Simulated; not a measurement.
**AlN under biaxial strain, [001] free**

How do the gap, the valleys and the masses of AlN change in a film strained to its substrate, grown along [001]? The cell was relaxed beforehand at this level; its volume lies 2.4 % under that of the starting entry.

Method: DFT r2SCAN, scalar-relativistic, plane waves, PAW; PAW set soft_1.

Report form: the programs' logs are mostly left out.

**1. Set-up**

Symmetry: Fm-3m, No. 225, cubic system. The conventional cell has a = 4.037 Å, b = 4.037 Å, c = 4.037 Å, α = 90.00°, β = 90.00°, γ = 90.00°. Al has 6 N at 2.02 Å nearest. N has 6 Al at 2.02 Å nearest. Farther neighbours and most contacts between anions are not listed.

As a file:

```cif
data_structure
_symmetry_space_group_name_H-M 'Fm-3m'
_symmetry_Int_Tables_number 225
_cell_length_a 4.0366
_cell_length_b 4.0366
_cell_length_c 4.0366
_cell_angle_alpha 90.000
_cell_angle_beta 90.000
_cell_angle_gamma 90.000
_cell_volume 65.77
loop_
_atom_site_label
_atom_site_type_symbol
_atom_site_symmetry_multiplicity
_atom_site_Wyckoff_symbol
_atom_site_fract_x
_atom_site_fract_y
_atom_site_fract_z
_atom_site_occupancy
Al1 Al 4 b 0.50000 0.00000 0.00000 1
N1 N 4 a 0.00000 0.00000 0.00000 1
```

**2. Tight relaxation**

The runs that follow take small differences, which need a base closer to rest than an ordinary relaxation gives.

Contents of input.yaml:

```yaml
crystal:
  lattice:
    - [0.0, 2.0182883827, 2.0182883827]
    - [2.0182883827, 0.0, 2.0182883827]
    - [2.0182883827, 2.0182883827, 0.0]
  atoms:
    - { symbol: Al, position: [0.5, 0.5, 0.5] }
    - { symbol: "N", position: [0.0, 0.0, 0.0] }
kpoints:
  mp_grid: { grid: [8, 8, 8] }
hamiltonian:
  xc: r2scan
  pseudopotentials: { kind: paw, paw: { folder: soft_1 } }
scf:
  occupations: { method: fixed }
output:
  forces: true
  stress: true
  eigenvalues: true
basis:
  ecutwfc: 600.0
relax:
  adjacent_minimum: "off"
  f_tol: 0.001
  max_steps: 60
  cell: { stress_tol: 0.01 }
```

Run with:

```sh
> dft run input.yaml --threads 4 --pin off --max-ram 9216MiB --backend cpu --events-out ev --progress --plain --runs-dir out
```

Elapsed: 0.99 s, on 4 threads of Arm Neoverse V1, shared host; peak memory 0.32 GiB.

Little changed from the start: no atom moved by 0.005 Å and no cell edge by 0.1 %.

This step gave:

| Property | Result |
| --- | --- |
| free energy | -928.1571 eV |
| pressure | -0.009908 GPa |
| energy per atom | -464.0786 eV |
| volume per atom | 8.221 Å³/atom |
| VBM k | 0, 0, 0 |
| CBM k | 0, -0.5, -0.5 |
| gap on the ground-state mesh | 5.524 eV |
| direct gap on the ground-state mesh | 6.535 eV |

**3. Cell, strain +0 %**

A single point: the atoms stay put, and the electrons are solved self-consistently.

The unstrained member of the series.

input.yaml, as its differences from that of step 2:

```diff
@@ -14,3 +14,3 @@
 scf:
-  occupations: { method: fixed }
+  occupations: { method: gaussian, width: 0.02 }
 output:
@@ -21,6 +21 @@
   ecutwfc: 600.0
-relax:
-  adjacent_minimum: "off"
-  f_tol: 0.001
-  max_steps: 60
-  cell: { stress_tol: 0.01 }
```

Elapsed: 0.58 s, on 4 threads; peak memory 0.31 GiB; 1.6 s of CPU time.

The pressure is -0.01 GPa.

The run ends at a pressure of -0.01 GPa.

**4. Band edges, strain +0 %**

The curvature is taken from levels at small steps around each extremum, in 13 directions and at two step lengths.

input.yaml, the sections that differ from step 3:

```yaml
scf:
  occupations: { method: gaussian, width: 0.01 }
  n_extra_bands: 8
output:
  eigenvalues: true
  eigenstates:
    kpoints:
      - [0.0, -0.5, -0.5]
      - [0.0, -0.497430235, -0.497430235]
      - [0.002569765, -0.5, -0.497430235]
      - [0.002569765, -0.497430235, -0.5]
      - [0.001817098, -0.498182902, -0.496365804]
      - [-0.001817098, -0.498182902, -0.5]
      - [0.001817098, -0.496365804, -0.498182902]
      - [-0.001817098, -0.5, -0.498182902]
      [... 98 more points cut here ...]
checkpoint:
  read: start.run
  write: ck
  compress: false
  write_wavefunctions: false
  write_every: 100000
# crystal, kpoints, hamiltonian, basis: as in step 3
```

It took 0.84 s on 4 threads; peak memory 0.28 GiB; 2.6 s of CPU time.

Principal masses from central differences at 0.008 and 0.03 1/Å; none where several bands meet, where no mass tensor could be fitted or where the gap at the point is too small for a parabola. Band extrema:

```
      band  point  k1    k2    k3  valleys in the zone  degeneracy  E - E_VBM (eV)  direct gap there (eV)  m1 (m_e)  m2 (m_e)  m3 (m_e)  DOS mass of one valley (m_e)  conductivity mass (m_e)  non-parabolicity (1/eV)
conduction      X   0  -0.5  -0.5                    3           1           5.524                  8.429     0.346     0.346     0.598                         0.415                    0.403                        -
   valence      Γ   0     0     0                    1           3               0                  6.535         -         -         -                             -                        -                        -
```

The gap is 5.524 eV. Spin–orbit coupling, left out, would remix the top valence bands.

**5. Cell, strain -0.5 %**

The strain in the plane is imposed. The free axis is adjusted in a few runs until its stress vanishes, with the ions relaxed where symmetry leaves them free; the last run is shown.

The cell differs from the one that the last finished run ended in (c 2.854 → 2.840 Å, γ 60.0 → 59.7°; other edges change by under 0.2 %).

input.yaml, the sections that differ from step 4:

```yaml
crystal:
  lattice:
    - [0.0, 2.0081969408, 2.0261595524]
    - [2.0081969408, 0.0, 2.0261595524]
    - [2.0081969408, 2.0081969408, 0.0]
  atoms:
    - { symbol: Al, position: [0.5, 0.5, 0.5] }
    - { symbol: "N", position: [0.0, 0.0, 0.0] }
scf:
  occupations: { method: gaussian, width: 0.02 }
output:
  forces: true
  stress: true
  eigenvalues: true
# kpoints, hamiltonian, basis: as in step 4
# checkpoint: removed
```

The job ended after 0.79 s (4 threads; peak memory 0.32 GiB).

With a free strain of +0.39 %, built into this cell, the stress on the free axis is gone.

**6. Band edges, strain -0.5 %**

input.yaml, the sections that differ from step 5:

```yaml
scf:
  occupations: { method: gaussian, width: 0.01 }
  n_extra_bands: 8
output:
  eigenvalues: true
  eigenstates:
    kpoints:
      - [0.0, 0.5, 0.5]
      - [0.0, 0.502556916, 0.502556916]
      - [0.002556916, 0.5, 0.502556916]
      - [0.002579786, 0.502579786, 0.5]
      - [0.001808012, 0.501808012, 0.503616025]
      - [-0.001808012, 0.501808012, 0.5]
      - [0.001824185, 0.503632197, 0.501808012]
      - [-0.001824185, 0.499983828, 0.501808012]
      [... 151 more points cut here ...]
checkpoint:
  read: start.run
  write: ck
  compress: false
  write_wavefunctions: false
  write_every: 100000
# crystal, kpoints, hamiltonian, basis: as in step 5
```

Run time: 1.2 s. Hardware: 4 threads; peak memory 0.3 GiB.

Principal masses from central differences at 0.008 and 0.03 1/Å; none where several bands meet, where no mass tensor could be fitted or where the gap at the point is too small for a parabola; none for the valence maximum, since another band lies close below it and the curvature changes within a few kT or between the two step lengths. Band extrema:

```
      band  point   k1   k2   k3  valleys in the zone  degeneracy  E - E_VBM (eV)  direct gap there (eV)  m1 (m_e)  m2 (m_e)  m3 (m_e)  DOS mass of one valley (m_e)  conductivity mass (m_e)  non-parabolicity (1/eV)
conduction      X    0  0.5  0.5                    2           1           5.516                  8.443      0.34     0.343     0.567                         0.404                    0.394                        -
conduction      X  0.5  0.5    0                    1           1           5.603                  8.521     0.339     0.339     0.581                         0.406                    0.394                        -
   valence      Γ    0    0    0                    1           1               0                  6.582         -         -         -                             -                        -                        -
```

The gap is 5.516 eV, -8 meV against the first member of the series.

**7. Cell, strain +0.5 %**

The cell differs from the one that the last finished run ended in (c 2.840 → 2.869 Å, α 60.1 → 59.9°, β 60.1 → 59.9°, γ 59.7 → 60.3°; other edges change by under 0.2 %).

input.yaml, the sections that differ from step 6:

```yaml
crystal:
  lattice:
    - [0.0, 2.0283798246, 2.0106016236]
    - [2.0283798246, 0.0, 2.0106016236]
    - [2.0283798246, 2.0283798246, 0.0]
  atoms:
    - { symbol: Al, position: [0.5, 0.5, 0.5] }
    - { symbol: "N", position: [0.0, 0.0, 0.0] }
scf:
  occupations: { method: gaussian, width: 0.02 }
output:
  forces: true
  stress: true
  eigenvalues: true
# kpoints, hamiltonian, basis: as in step 6
# checkpoint: removed
```

Elapsed: 0.78 s, on 4 threads; peak memory 0.32 GiB; 2.4 s of CPU time.

With a free strain of -0.38 %, built into this cell, the stress on the free axis is gone.

**8. Band edges, strain +0.5 %**

input.yaml, the sections that differ from step 7:

```yaml
scf:
  occupations: { method: gaussian, width: 0.01 }
  n_extra_bands: 8
output:
  eigenvalues: true
  eigenstates:
    kpoints:
      - [0.0, 0.5, 0.5]
      - [0.0, 0.502582613, 0.502582613]
      - [0.002582613, 0.5, 0.502582613]
      - [0.002559977, 0.502559977, 0.5]
      - [0.001826183, 0.501826183, 0.503652367]
      - [-0.001826183, 0.501826183, 0.5]
      - [0.001810177, 0.503636361, 0.501826183]
      - [-0.001810177, 0.500016006, 0.501826183]
      [... 151 more points cut here ...]
checkpoint:
  read: start.run
  write: ck
  compress: false
  write_wavefunctions: false
  write_every: 100000
# crystal, kpoints, hamiltonian, basis: as in step 7
```

It took 1.2 s on 4 threads; peak memory 0.3 GiB; 3.9 s of CPU time.

Principal masses from central differences at 0.008 and 0.03 1/Å; none where several bands meet, where no mass tensor could be fitted or where the gap at the point is too small for a parabola. Band extrema:

```
      band  point   k1   k2   k3  valleys in the zone  degeneracy  E - E_VBM (eV)  direct gap there (eV)  m1 (m_e)  m2 (m_e)  m3 (m_e)  DOS mass of one valley (m_e)  conductivity mass (m_e)  non-parabolicity (1/eV)
conduction      X    0  0.5  0.5                    2           1           5.469                  8.298     0.336     0.339     0.574                         0.403                    0.391                        -
conduction      X  0.5  0.5    0                    1           1           5.386                  8.341      0.34      0.34     0.561                         0.401                    0.391                        -
   valence      Γ    0    0    0                    1           2               0                  6.419         -         -         -                             -                        -                        -
```

The gap is 5.386 eV, -138 meV against the first member of the series.

**9. Cell, strain -1 %**

The cell differs from the one that the last finished run ended in (c 2.869 → 2.826 Å, α 59.9 → 60.3°, β 59.9 → 60.3°, γ 60.3 → 59.4°; other edges change by under 0.2 %).

input.yaml, the sections that differ from step 8:

```yaml
crystal:
  lattice:
    - [0.0, 1.9981054989, 2.0342664615]
    - [1.9981054989, 0.0, 2.0342664615]
    - [1.9981054989, 1.9981054989, 0.0]
  atoms:
    - { symbol: Al, position: [0.5, 0.5, 0.5] }
    - { symbol: "N", position: [0.0, 0.0, 0.0] }
scf:
  occupations: { method: gaussian, width: 0.02 }
output:
  forces: true
  stress: true
  eigenvalues: true
# kpoints, hamiltonian, basis: as in step 8
# checkpoint: removed
```

Wall time 0.79 s (4 threads); peak memory 0.32 GiB; 2.5 s of CPU time.

With a free strain of +0.79 %, built into this cell, the stress on the free axis is gone.

**10. Band edges, strain -1 %**

input.yaml, the sections that differ from step 9:

```yaml
scf:
  occupations: { method: gaussian, width: 0.01 }
  n_extra_bands: 8
output:
  eigenvalues: true
  eigenstates:
    kpoints:
      - [0.0, 0.5, 0.5]
      - [0.0, 0.502544067, 0.502544067]
      - [0.002544067, 0.5, 0.502544067]
      - [0.002590109, 0.502590109, 0.5]
      - [0.001798927, 0.501798927, 0.503597854]
      - [-0.001798927, 0.501798927, 0.5]
      - [0.001831483, 0.50363041, 0.501798927]
      - [-0.001831483, 0.499967444, 0.501798927]
      [... 151 more points cut here ...]
checkpoint:
  read: start.run
  write: ck
  compress: false
  write_wavefunctions: false
  write_every: 100000
# crystal, kpoints, hamiltonian, basis: as in step 9
```

Elapsed: 1.2 s, on 4 threads; peak memory 0.3 GiB.

Principal masses from central differences at 0.008 and 0.03 1/Å; none where several bands meet, where no mass tensor could be fitted or where the gap at the point is too small for a parabola. Band extrema:

```
      band  point   k1   k2   k3  valleys in the zone  degeneracy  E - E_VBM (eV)  direct gap there (eV)  m1 (m_e)  m2 (m_e)  m3 (m_e)  DOS mass of one valley (m_e)  conductivity mass (m_e)  non-parabolicity (1/eV)
conduction      X    0  0.5  0.5                    2           1            5.51                  8.457     0.341     0.346     0.564                         0.405                    0.395                        -
conduction      X  0.5  0.5    0                    1           1           5.688                  8.617      0.34      0.34     0.608                         0.413                    0.399                        -
   valence      Γ    0    0    0                    1           1               0                  6.628     0.322       0.9       0.9                         0.639                    0.563                        -
```

The gap is 5.510 eV, -14 meV against the first member of the series.

**11. Cell, strain +1 %**

The cell differs from the one that the last finished run ended in (a 2.851 → 2.858 Å, b 2.851 → 2.858 Å, c 2.826 → 2.883 Å, α 60.3 → 59.7°, β 60.3 → 59.7°, γ 59.4 → 60.6°).

input.yaml, the sections that differ from step 10:

```yaml
crystal:
  lattice:
    - [0.0, 2.0384712665, 2.0032404987]
    - [2.0384712665, 0.0, 2.0032404987]
    - [2.0384712665, 2.0384712665, 0.0]
  atoms:
    - { symbol: Al, position: [0.5, 0.5, 0.5] }
    - { symbol: "N", position: [0.0, 0.0, 0.0] }
scf:
  occupations: { method: gaussian, width: 0.02 }
output:
  forces: true
  stress: true
  eigenvalues: true
# kpoints, hamiltonian, basis: as in step 10
# checkpoint: removed
```

Wall time 0.77 s (4 threads); peak memory 0.32 GiB.

With a free strain of -0.75 %, built into this cell, the stress on the free axis is gone.

**12. Band edges, strain +1 %**

input.yaml, the sections that differ from step 11:

```yaml
scf:
  occupations: { method: gaussian, width: 0.01 }
  n_extra_bands: 8
output:
  eigenvalues: true
  eigenstates:
    kpoints:
      - [0.0, 0.5, 0.5]
      - [0.0, 0.502595462, 0.502595462]
      - [0.002595462, 0.5, 0.502595462]
      - [0.002550605, 0.502550605, 0.5]
      - [0.001835269, 0.501835269, 0.503670538]
      - [-0.001835269, 0.501835269, 0.5]
      - [0.00180355, 0.503638819, 0.501835269]
      - [-0.00180355, 0.500031719, 0.501835269]
      [... 151 more points cut here ...]
checkpoint:
  read: start.run
  write: ck
  compress: false
  write_wavefunctions: false
  write_every: 100000
# crystal, kpoints, hamiltonian, basis: as in step 11
```

Wall time 1.2 s (4 threads); peak memory 0.3 GiB.

Principal masses from central differences at 0.008 and 0.03 1/Å; none where several bands meet, where no mass tensor could be fitted or where the gap at the point is too small for a parabola. Band extrema:

```
      band  point   k1   k2   k3  valleys in the zone  degeneracy  E - E_VBM (eV)  direct gap there (eV)  m1 (m_e)  m2 (m_e)  m3 (m_e)  DOS mass of one valley (m_e)  conductivity mass (m_e)  non-parabolicity (1/eV)
conduction      X    0  0.5  0.5                    2           1           5.413                  8.168     0.333     0.338     0.577                         0.402                     0.39                        -
conduction      X  0.5  0.5    0                    1           1           5.254                  8.257      0.34      0.34     0.551                           0.4                     0.39                        -
   valence      Γ    0    0    0                    1           2               0                  6.301         -         -         -                             -                        -                        -
```

The gap is 5.254 eV, -271 meV against the first member of the series.

**13. Cell, strain -1.5 %**

The cell differs from the one that the last finished run ended in (a 2.858 → 2.850 Å, b 2.858 → 2.850 Å, c 2.883 → 2.811 Å, α 59.7 → 60.4°, β 59.7 → 60.4°, γ 60.6 → 59.1°).

input.yaml, the sections that differ from step 12:

```yaml
crystal:
  lattice:
    - [0.0, 1.988014057, 2.0425913924]
    - [1.988014057, 0.0, 2.0425913924]
    - [1.988014057, 1.988014057, 0.0]
  atoms:
    - { symbol: Al, position: [0.5, 0.5, 0.5] }
    - { symbol: "N", position: [0.0, 0.0, 0.0] }
scf:
  occupations: { method: gaussian, width: 0.02 }
output:
  forces: true
  stress: true
  eigenvalues: true
# kpoints, hamiltonian, basis: as in step 12
# checkpoint: removed
```

It took 0.77 s on 4 threads; peak memory 0.32 GiB; 2.4 s of CPU time.

With a free strain of +1.20 %, built into this cell, the stress on the free axis is gone.

**14. Band edges, strain -1.5 %**

input.yaml, the sections that differ from step 13:

```yaml
scf:
  occupations: { method: gaussian, width: 0.01 }
  n_extra_bands: 8
output:
  eigenvalues: true
  eigenstates:
    kpoints:
      - [0.0, 0.5, 0.5]
      - [0.0, 0.502531218, 0.502531218]
      - [0.002531218, 0.5, 0.502531218]
      - [0.002600708, 0.502600708, 0.5]
      - [0.001789841, 0.501789841, 0.503579683]
      - [-0.001789841, 0.501789841, 0.5]
      - [0.001838978, 0.50362882, 0.501789841]
      - [-0.001838978, 0.499950863, 0.501789841]
      [... 151 more points cut here ...]
checkpoint:
  read: start.run
  write: ck
  compress: false
  write_wavefunctions: false
  write_every: 100000
# crystal, kpoints, hamiltonian, basis: as in step 13
```

It took 1.2 s on 4 threads; peak memory 0.3 GiB; 3.9 s of CPU time.

Principal masses from central differences at 0.008 and 0.03 1/Å; none where several bands meet, where no mass tensor could be fitted or where the gap at the point is too small for a parabola. Band extrema:

```
      band  point   k1   k2   k3  valleys in the zone  degeneracy  E - E_VBM (eV)  direct gap there (eV)  m1 (m_e)  m2 (m_e)  m3 (m_e)  DOS mass of one valley (m_e)  conductivity mass (m_e)  non-parabolicity (1/eV)
conduction      X    0  0.5  0.5                    2           1           5.507                  8.471     0.342      0.35     0.562                         0.406                    0.397                        -
conduction      X  0.5  0.5    0                    1           1           5.781                  8.718      0.34      0.34     0.602                         0.411                    0.398                        -
   valence      Γ    0    0    0                    1           1               0                   6.67     0.316     0.904     0.904                         0.637                    0.558                        -
```

The gap is 5.507 eV, -17 meV against the first member of the series.

(Continued in part 2 of 2.)

[Launcher and loader lines and one remark on files are left out of these logs.]

[Logs are printed without paths, hosts, clocks, repeated set-up lines and the standing remarks that a program may print on its own settings, such as how far it seeks lower states.]

[Hosts, paths, dates, database ids (printed as entryN), source tags and the programs' standing remarks are cut or masked in the printed files.]
